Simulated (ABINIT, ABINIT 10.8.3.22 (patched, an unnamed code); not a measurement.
# How the form of the self-energy moves the gap of AlGaN2 (P3m1)

Wanted: the gap of AlGaN2 (P3m1) under several approximations, with cost.

Program: ABINIT 10.8.3.22 (patched build). Level of theory: LDA and many-body steps on it, plane waves. Results are calculated unless marked as measured.

## (1) Set-up

It takes space group P3m1 (No. 156, trigonal). Conventional cell: a = 3.145 Å, b = 3.145 Å, c = 5.097 Å, α = 90.00°, β = 90.00°, γ = 120.00°. Al has 4 N at 1.89 to 1.90 Å nearest. Ga has 4 N at 1.93 to 1.96 Å nearest. Nearest to N lie 3 Al at 1.90 Å and 1 Ga at 1.96 Å. N has 1 Al at 1.89 Å and 3 Ga at 1.93 Å nearest. Farther neighbours and most contacts between anions are not listed.

As a file:

```cif
data_structure
_symmetry_space_group_name_H-M 'P 1'
_symmetry_Int_Tables_number 1
_cell_length_a 3.1453
_cell_length_b 3.1453
_cell_length_c 5.0969
_cell_angle_alpha 90.000
_cell_angle_beta 90.000
_cell_angle_gamma 120.000
_cell_volume 43.67
loop_
_atom_site_label
_atom_site_type_symbol
_atom_site_fract_x
_atom_site_fract_y
_atom_site_fract_z
_atom_site_occupancy
Al1 Al 0.00000 0.00000 0.99926 1
Ga2 Ga 0.66667 0.33333 0.49717 1
N3 N 0.66667 0.33333 0.11180 1
N4 N 0.00000 0.00000 0.62816 1
```

The cell and positions are those that the Materials Project relaxed with its own functionals (PBE, PBE+U or r2SCAN), kept fixed.

## (2) Empty states on the mesh, 3×3×2 mesh, 91 bands

This step: ABINIT 10.8.3.22 (patched build); DFT, LDA, plane waves, norm-conserving pseudopotentials.

The sums over transitions need many empty states on a uniform mesh; this step solves for them.

Input file run.abi:

```
acell 3*1.0 Angstrom
rprim 
  3.145282644058 -0.000000000015 0.000000000000
  -1.572641322016 2.723894671844 0.000000000000
  0.000000000000 0.000000000000 5.096893730000
ntypat 3
znucl 13 31 7
natom 4
typat 1 2 3 3
xred 
  0.000000000000 0.000000000000 0.999263770000
  0.666666666667 0.333333333333 0.497174210000
  0.666666666667 0.333333333333 0.111803640000
  0.000000000000 0.000000000000 0.628158390000
pp_dirpath "pseudos"
pseudos "Al.upf, Ga.upf, N.upf"
ecut 36
ngkpt 3 3 2
nshiftk 1
shiftk 0 0 0
kptopt 1
chksymbreak 0
iscf -2
irdden 1
istwfk *1
nband 91
nbdbuf 8
tolwfr 1e-09
nstep 60
prtvol 0
indata_prefix "in"
outdata_prefix "out"
tmpdata_prefix "tmp"
```

Command:

```bash
$ abinit run.abi > log
```

Numbers of over 12 decimals in the logs are rounded to 6 here.

Log:

```text
.Version 10.8.3.22 of ABINIT. v10.8.2 released Aug 2026.

 Symmetries : space group P3 m 1 (#156); Bravais hP (primitive hexag.)
[... echo of the input left out ...]
== DATASET  1 ==================================================================
-   mpi_nproc: 1, omp_nthreads: -1 (-1 if OMP is not activated)

--- !DatasetInfo
iteration_state: {dtset: 1, }
dimensions: {natom: 4, nkpt: 6, mband: 91, nsppol: 1, nspinor: 1, nspden: 1, mpw: 3066, }
cutoff_energies: {ecut:  36.0, pawecutdg:  -1.0, }
[...]
2.51224    2.57121    2.58792    2.58792    2.60946    2.62896    2.62896    2.69460
   2.74802    2.74802    2.75007    2.77969    2.77969    2.80677    2.80678    2.80978
   2.82207    2.84261    2.84355
 prteigrs : prtvol=0 or 1, do not print more k-points.

== END DATASET(S) ==============================================================
================================================================================

 -outvars: echo values of variables after computation  --------
            nband          91
             nkpt           6
          spgroup         156
 [... the other variables as echoed above ...]

 Calculation completed.
```

Wall time 68 s (1 MPI rank of Arm Neoverse N1, shared host); peak memory 0.09 GiB.

This step gave:

| Property | Result |
| --- | --- |
| gap | 2.921 eV |
| k of the valence top | 0, 0, 0 |
| k of the conduction bottom | 0, 0, 0 |
| least direct gap | 2.921 eV |
| k points computed | 6 |
| lowest point of the top converged band, above the valence top | 69.1390 eV |

On this mesh the gap is 2.921 eV.

The density comes from a self-consistent run that is not shown.

## (3) Screening, 3×3×2 mesh, 41 bands, screening to 114.3 eV

The RPA dielectric matrix is built and inverted for each q.

This step: RPA screening on LDA, plane waves, norm-conserving pseudopotentials.

run.abi: that of step 2 with these lines changed.

```diff
@@ -22,10 +22,11 @@
 chksymbreak 0
-iscf -2
-irdden 1
 istwfk *1
-nband 91
-nbdbuf 8
-tolwfr 1e-09
-nstep 60
-prtvol 0
+occopt 1
+irdwfk 1
+optdriver 3
+nband 41
+ecuteps 4.2
+inclvkb 2
+awtr 1
+symchi 1
 indata_prefix "in"
```

Command:

```bash
$ abinit run.abi > log
```

Log:

```text
.Version 10.8.3.22 of ABINIT. v10.8.2 released Aug 2026.

 Symmetries : space group P3 m 1 (#156); Bravais hP (primitive hexag.)
[... echo of the input left out ...]
== DATASET  1 ==================================================================
-   mpi_nproc: 1, omp_nthreads: -1 (-1 if OMP is not activated)

--- !DatasetInfo
iteration_state: {dtset: 1, }
dimensions: {natom: 4, nkpt: 6, mband: 41, nsppol: 1, nspinor: 1, nspden: 1, mpw: 3066, }
cutoff_energies: {ecut:  36.0, pawecutdg:  -1.0, }
electrons: {nelect:   2.60000000E+01, charge:   0.00000000E+00, occopt:   1.00000000E+00, tsmear:   1.00000000E-02, }

 SCREENING: Calculation of the susceptibility and dielectric matrices

 Based on a program developped by R.W. Godby, V. Olevano, G. Onida, and L. Reining.
 Incorporated in ABINIT by V. Olevano, G.-M. Rignanese, and M. Torrent.
.Using double precision arithmetic ; gwpc =  8

[... cell and pseudopotentials left out ...]
--------------------------------------------------------------------------------

 ==== K-mesh for the wavefunctions ====
 Number of points in the irreducible wedge :     6
[... list of points left out ...]
 Together with  6 symmetry operations and time-reversal symmetry
 yields    18 points in the full Brillouin Zone.

 ==== Q-mesh for the screening function ====
 Number of points in the irreducible wedge :     6
[... list of points left out ...]
 Together with  6 symmetry operations and time-reversal symmetry
 yields    18 points in the full Brillouin Zone.

 setmesh: FFT mesh size selected  =    20x   20x   36
          total number of points  =        14400

 vcoul_init : cutoff-mode = AUXILIARY_FUNCTION
 q-points for optical limit:   1
     1)      0.000010    0.000020    0.000030

- screening: taking advantage of time-reversal symmetry
- Maximum band index for partially occupied states nbvw = 13
- Remaining bands to be divided among processors   nbcw = 28
- Number of bands treated by each node ~28

 Number of electrons calculated from density =   26.0000; Expected =   26.0000
 average of density, n =  0.088231
 r_s =    1.3935
 omega_plasma =   28.6527 [eV]

 calculating chi0 at frequencies [eV] :
  1    0.000000E+00    0.000000E+00
  2    0.000000E+00    2.865274E+01

--------------------------------------------------------------------------------
  q-point number  1        q = ( 0.000000, 0.000000, 0.000000) [r.l.u.]
--------------------------------------------------------------------------------
[... chi0 elements left out ...]
 For q-point:  0.000010 0.000020 0.000030
  dielectric constant =   6.6004
  dielectric constant without local fields =   7.1220

  Average fulfillment of the sum rule on Im[epsilon] for q-point    1 :     35.48  [%]
[... wings left out ...]
  q-point number  2        q = ( 0.333333, 0.000000, 0.000000) [r.l.u.]
--------------------------------------------------------------------------------
[... chi0 elements left out ...]
  Average fulfillment of the sum rule on Im[epsilon] for q-point    2 :     43.51  [%]

 [... 4 further q-points ...]
```

Wall time 17 s (1 MPI rank); peak memory 0.15 GiB.

This step gave:

* ε∞ with local fields, on this mesh, along the program's q direction: 6.600
* the same without local fields: 7.122
* plasma frequency: 28.65 eV
* plane waves in the screening matrix: 135

Local fields lower ε∞ by 7 %. On a Γ-centred mesh this coarse the value itself is usually too large, while a short band sum pulls it down.

## (4) G0W0, Godby-Needs plasmon pole

The self-energy is evaluated for the states that the input lists, and the levels follow from it, in one-shot runs by the linearised quasiparticle equation.

This step: G0W0 on LDA, plane waves, norm-conserving pseudopotentials.

run.abi: that of step 3 with these lines changed.

```diff
@@ -25,8 +25,15 @@
 irdwfk 1
-optdriver 3
+optdriver 4
 nband 41
+gwcalctyp 0
+ecutsigx 36
+symsigma 1
+nkptgw 1
+kptgw 
+  0.0000000000 0.0000000000 0.0000000000
+bdgw 
+  12 15
 ecuteps 4.2
-inclvkb 2
-awtr 1
-symchi 1
+irdscr 1
+ppmodel 1
 indata_prefix "in"
```

Command:

```bash
$ abinit run.abi > log
```

Log:

```text
.Version 10.8.3.22 of ABINIT. v10.8.2 released Aug 2026.

 Symmetries : space group P3 m 1 (#156); Bravais hP (primitive hexag.)
[... echo of the input left out ...]
== DATASET  1 ==================================================================
-   mpi_nproc: 1, omp_nthreads: -1 (-1 if OMP is not activated)

--- !DatasetInfo
iteration_state: {dtset: 1, }
dimensions: {natom: 4, nkpt: 6, mband: 41, nsppol: 1, nspinor: 1, nspden: 1, mpw: 3066, }
cutoff_energies: {ecut:  36.0, pawecutdg:  -1.0, }
electrons: {nelect:   2.60000000E+01, charge:   0.00000000E+00, occopt:   1.00000000E+00, tsmear:   1.00000000E-02, }

 SIGMA: Calculation of the GW corrections

 Based on a program developped by R.W. Godby, V. Olevano, G. Onida, and L. Reining.
 Incorporated in ABINIT by V. Olevano, G.-M. Rignanese, and M. Torrent.
.Using double precision arithmetic ; gwpc =  8

[... cell and pseudopotentials left out ...]
--------------------------------------------------------------------------------

 ==== K-mesh for the wavefunctions ====
 Number of points in the irreducible wedge :     6
[... list of points left out ...]
 Together with  6 symmetry operations and time-reversal symmetry
 yields    18 points in the full Brillouin Zone.

 ==== Q-mesh for screening function ====
 Number of points in the irreducible wedge :     6
[... list of points left out ...]
 Together with  6 symmetry operations and time-reversal symmetry
 yields    18 points in the full Brillouin Zone.

 vcoul_init : cutoff-mode = AUXILIARY_FUNCTION
 q-points for optical limit:   1
     1)      0.000010    0.000020    0.000030
 setmesh: FFT mesh size selected  =    27x   27x   54
          total number of points  =        39366

 Number of electrons calculated from density =   26.0000; Expected =   26.0000
 average of density, n =  0.088231
 r_s =    1.3935
 omega_plasma =   28.6527 [eV]

 === KS Band Gaps ===
  >>>> For spin  1
   Minimum direct gap =   2.9210 [eV], located at k-point      :   0.0000  0.0000  0.0000
   Fundamental gap    =   2.9210 [eV], Top of valence bands at :   0.0000  0.0000  0.0000
                                       Bottom of conduction at :   0.0000  0.0000  0.0000
 SIGMA fundamental parameters:
 PLASMON POLE MODEL  1
 number of plane-waves for SigmaX                 3027
 number of plane-waves for SigmaC and W            135
 number of plane-waves for wavefunctions          3027
 number of bands                                    41
 number of independent spin polarizations            1
 number of spinorial components                      1
 number of k-points in IBZ                           6
 number of q-points in IBZ                           6
 number of symmetry operations                       6
 number of k-points in BZ                           18
 number of q-points in BZ                           18
 number of frequencies for dSigma/dE                 9
 frequency step for dSigma/dE [eV]                0.25
 number of omega for Sigma on real axis              0
 max omega for Sigma on real axis  [eV]           0.00
 zcut for avoiding poles [eV]                     0.10

 EPSILON^-1 parameters (SCR file):
 dimension of the eps^-1 matrix on file            135
 dimension of the eps^-1 matrix used               135
 number of plane-waves for wavefunctions          3027
 number of bands                                    41
 number of q-points in IBZ                           6
 number of frequencies                               2
 number of real frequencies                          1
 number of imag frequencies                          1

 matrix elements of self-energy operator (all in [eV])

 Perturbative Calculation

--- !SelfEnergy_ee
iteration_state: {dtset: 1, }
kpoint     : [   0.000,    0.000,    0.000, ]
spin       : 1
KS_gap     :    2.921
QP_gap     :    3.794
Delta_QP_KS:    0.873
data: !SigmaeeData |
     Band     E0 <VxcDFT>   SigX SigC(E0)      Z dSigC/dE  Sig(E)    E-E0       E
       12   5.381 -17.816 -21.198   3.856   0.794  -0.259 -17.439   0.377   5.758
       13   5.381 -17.816 -21.198   3.856   0.794  -0.259 -17.439   0.377   5.758
       14   8.302 -13.907  -9.027  -3.349   0.817  -0.224 -12.656   1.250   9.553
       15  10.864 -12.213  -6.717  -3.856   0.828  -0.208 -10.856   1.358  12.222

== END DATASET(S) ==============================================================
================================================================================

 -outvars: echo values of variables after computation  --------
           etotal      0.0000000000E+00
            nband          41
             nkpt           6
          spgroup         156
 [... the other variables as echoed above ...]

 Calculation completed.
```

Run time: 6.2 s. Hardware: 1 MPI rank; peak memory 0.16 GiB.

This step gave:

- G0W0 gap on the points computed: 3.795 eV
- starting gap on the mesh: 2.921 eV
- k of the valence top: 0, 0, 0
- k of the conduction bottom: 0, 0, 0
- Z at the valence top: 0.794
- Z at the conduction bottom: 0.817
- least direct G0W0 gap on the computed points: 3.795 eV

The gap on the mesh goes from 2.92 eV to 3.80 eV, a correction of +0.87 eV.

## (5) G0W0, Hybertsen-Louie plasmon pole

run.abi: that of step 4 with these lines changed.

```diff
@@ -37,3 +37,3 @@
 irdscr 1
-ppmodel 1
+ppmodel 2
 indata_prefix "in"
```

Command:

```bash
$ abinit run.abi > log
```

Log:

```text
.Version 10.8.3.22 of ABINIT. v10.8.2 released Aug 2026.

 Symmetries : space group P3 m 1 (#156); Bravais hP (primitive hexag.)
[... echo of the input left out ...]
== DATASET  1 ==================================================================
-   mpi_nproc: 1, omp_nthreads: -1 (-1 if OMP is not activated)

--- !DatasetInfo
iteration_state: {dtset: 1, }
dimensions: {natom: 4, nkpt: 6, mband: 41, nsppol: 1, nspinor: 1, nspden: 1, mpw: 3066, }
cutoff_energies: {ecut:  36.0, pawecutdg:  -1.0, }
electrons: {nelect:   2.60000000E+01, charge:   0.00000000E+00, occopt:   1.00000000E+00, tsmear:   1.00000000E-02, }

 SIGMA: Calculation of the GW corrections

 Based on a program developped by R.W. Godby, V. Olevano, G. Onida, and L. Reining.
 Incorporated in ABINIT by V. Olevano, G.-M. Rignanese, and M. Torrent.
.Using double precision arithmetic ; gwpc =  8

[... cell and pseudopotentials left out ...]
--------------------------------------------------------------------------------

 ==== K-mesh for the wavefunctions ====
 Number of points in the irreducible wedge :     6
[... list of points left out ...]
 Together with  6 symmetry operations and time-reversal symmetry
 yields    18 points in the full Brillouin Zone.

 ==== Q-mesh for screening function ====
 Number of points in the irreducible wedge :     6
[... list of points left out ...]
 Together with  6 symmetry operations and time-reversal symmetry
 yields    18 points in the full Brillouin Zone.

 vcoul_init : cutoff-mode = AUXILIARY_FUNCTION
 q-points for optical limit:   1
     1)      0.000010    0.000020    0.000030
 setmesh: FFT mesh size selected  =    27x   27x   54
          total number of points  =        39366

 Number of electrons calculated from density =   26.0000; Expected =   26.0000
[...]
number of k-points in IBZ                           6
 number of q-points in IBZ                           6
 number of symmetry operations                       6
 number of k-points in BZ                           18
 number of q-points in BZ                           18
 number of frequencies for dSigma/dE                 9
 frequency step for dSigma/dE [eV]                0.25
 number of omega for Sigma on real axis              0
 max omega for Sigma on real axis  [eV]           0.00
 zcut for avoiding poles [eV]                     0.10

 EPSILON^-1 parameters (SCR file):
 dimension of the eps^-1 matrix on file            135
 dimension of the eps^-1 matrix used               135
 number of plane-waves for wavefunctions          3027
 number of bands                                    41
 number of q-points in IBZ                           6
 number of frequencies                               2
 number of real frequencies                          1
 number of imag frequencies                          1

 matrix elements of self-energy operator (all in [eV])

 Perturbative Calculation

--- !SelfEnergy_ee
iteration_state: {dtset: 1, }
kpoint     : [   0.000,    0.000,    0.000, ]
spin       : 1
KS_gap     :    2.921
QP_gap     :    3.823
Delta_QP_KS:    0.902
data: !SigmaeeData |
     Band     E0 <VxcDFT>   SigX SigC(E0)      Z dSigC/dE  Sig(E)    E-E0       E
       12   5.381 -17.816 -21.198   3.654   0.859  -0.165 -17.582   0.234   5.615
       13   5.381 -17.816 -21.198   3.654   0.859  -0.165 -17.582   0.234   5.615
       14   8.302 -13.907  -9.027  -3.571   0.868  -0.152 -12.771   1.136   9.438
       15  10.864 -12.213  -6.717  -4.115   0.871  -0.148 -11.010   1.203  12.067

== END DATASET(S) ==============================================================
================================================================================

 -outvars: echo values of variables after computation  --------
           etotal      0.0000000000E+00
            nband          41
             nkpt           6
          spgroup         156
 [... the other variables as echoed above ...]

 Calculation completed.
```

Elapsed: 6.7 s, on 1 MPI rank; peak memory 0.16 GiB.

Numbers from this step:

* G0W0 gap on the points computed: 3.823 eV
* starting gap on the mesh: 2.921 eV
* k of the valence top: 0, 0, 0
* k of the conduction bottom: 0, 0, 0
* Z at the valence top: 0.859
* Z at the conduction bottom: 0.868
* least direct G0W0 gap on the computed points: 3.823 eV

Against G0W0 in ABINIT (3×3×2 mesh, 41 bands, screening to 114.3 eV, Godby-Needs plasmon pole), the gap moves by +0.028 eV.

## (6) G0W0, von der Linden-Horsch plasmon pole

run.abi: that of step 5 with these lines changed.

```diff
@@ -37,3 +37,3 @@
 irdscr 1
-ppmodel 2
+ppmodel 3
 indata_prefix "in"
```

Command:

```bash
$ abinit run.abi > log
```

Log:

```text
.Version 10.8.3.22 of ABINIT. v10.8.2 released Aug 2026.

 Symmetries : space group P3 m 1 (#156); Bravais hP (primitive hexag.)
[... echo of the input left out ...]
== DATASET  1 ==================================================================
-   mpi_nproc: 1, omp_nthreads: -1 (-1 if OMP is not activated)

--- !DatasetInfo
iteration_state: {dtset: 1, }
dimensions: {natom: 4, nkpt: 6, mband: 41, nsppol: 1, nspinor: 1, nspden: 1, mpw: 3066, }
cutoff_energies: {ecut:  36.0, pawecutdg:  -1.0, }
[...]
13   5.381 -17.816 -21.198   3.779   0.849  -0.178 -17.479   0.338   5.719
       14   8.302 -13.907  -9.027  -3.520   0.868  -0.152 -12.726   1.180   9.482
       15  10.864 -12.213  -6.717  -4.030   0.878  -0.139 -10.926   1.288  12.152

== END DATASET(S) ==============================================================
================================================================================

 -outvars: echo values of variables after computation  --------
           etotal      0.0000000000E+00
            nband          41
             nkpt           6
          spgroup         156
 [... the other variables as echoed above ...]

 Calculation completed.
```

Elapsed: 5.3 s, on 1 MPI rank; peak memory 0.16 GiB.

Numbers from this step:

```yaml
g0w0_gap_on_the_points_computed: 3.763 eV
starting_gap_on_the_mesh: 2.921 eV
k_of_the_valence_top: 0, 0, 0
k_of_the_conduction_bottom: 0, 0, 0
least_direct_g0w0_gap_on_the_computed_points: 3.763 eV
```

Against G0W0 in ABINIT (3×3×2 mesh, 41 bands, screening to 114.3 eV, Godby-Needs plasmon pole), the gap moves by −0.032 eV.

## (7) One-shot COHSEX

This step: one-shot COHSEX on LDA, plane waves, norm-conserving pseudopotentials.

run.abi: that of step 6 with these lines changed.

```diff
@@ -27,3 +27,3 @@
 nband 41
-gwcalctyp 0
+gwcalctyp 7
 ecutsigx 36
@@ -37,3 +37,2 @@
 irdscr 1
-ppmodel 3
 indata_prefix "in"
```

Command:

```bash
$ abinit run.abi > log
```

Log:

```text
.Version 10.8.3.22 of ABINIT. v10.8.2 released Aug 2026.

 Symmetries : space group P3 m 1 (#156); Bravais hP (primitive hexag.)
[... echo of the input left out ...]
== DATASET  1 ==================================================================
-   mpi_nproc: 1, omp_nthreads: -1 (-1 if OMP is not activated)

--- !DatasetInfo
iteration_state: {dtset: 1, }
dimensions: {natom: 4, nkpt: 6, mband: 41, nsppol: 1, nspinor: 1, nspden: 1, mpw: 3066, }
cutoff_energies: {ecut:  36.0, pawecutdg:  -1.0, }
[...]
13   5.381 -17.816 -21.198   1.375   1.000   0.000 -19.823  -2.007   3.374
       14   8.302 -13.907  -9.027  -4.918   1.000   0.000 -13.946  -0.039   8.263
       15  10.864 -12.213  -6.717  -5.413   1.000   0.000 -12.130   0.083  10.948

== END DATASET(S) ==============================================================
================================================================================

 -outvars: echo values of variables after computation  --------
           etotal      0.0000000000E+00
            nband          41
             nkpt           6
          spgroup         156
 [... the other variables as echoed above ...]

 Calculation completed.
```

Wall time 4.7 s (1 MPI rank); peak memory 0.16 GiB.

Numbers from this step:

```yaml
quasiparticle_gap_on_the_points_computed: 4.889 eV
starting_gap_on_the_mesh: 2.921 eV
k_of_the_valence_top: 0, 0, 0
k_of_the_conduction_bottom: 0, 0, 0
least_direct_quasiparticle_gap_on_the_computed_points: 4.889 eV
```

Against G0W0 in ABINIT (3×3×2 mesh, 41 bands, screening to 114.3 eV, Godby-Needs plasmon pole), the gap moves by +1.094 eV.

(Part 1 of 2 ends here.)

[Paths, hosts, dates, memory and timing lines, banners, echoed tables and standing remarks are left out of the program output.]

[Logs are printed without paths, hosts, clocks, repeated set-up lines and the standing remarks that a program may print on its own settings, such as how far it seeks lower states.]

[Runs of the session that timed out or met a known fault of the program may be left out.]

[Hosts, paths, dates, database ids (printed as entryN), source tags and the programs' standing remarks are cut or masked in the printed files.]

[G0W0 gaps are taken among the corrected bands and points alone; a level outside them can change the order at an edge.]

[Where the unnamed code stands beside ABINIT at settings called matched, ABINIT's density can come from a denser mesh and the files from another edition; pairs whose starting gaps differed by over 0.03 eV were left out, so agreement reads better than it is.]
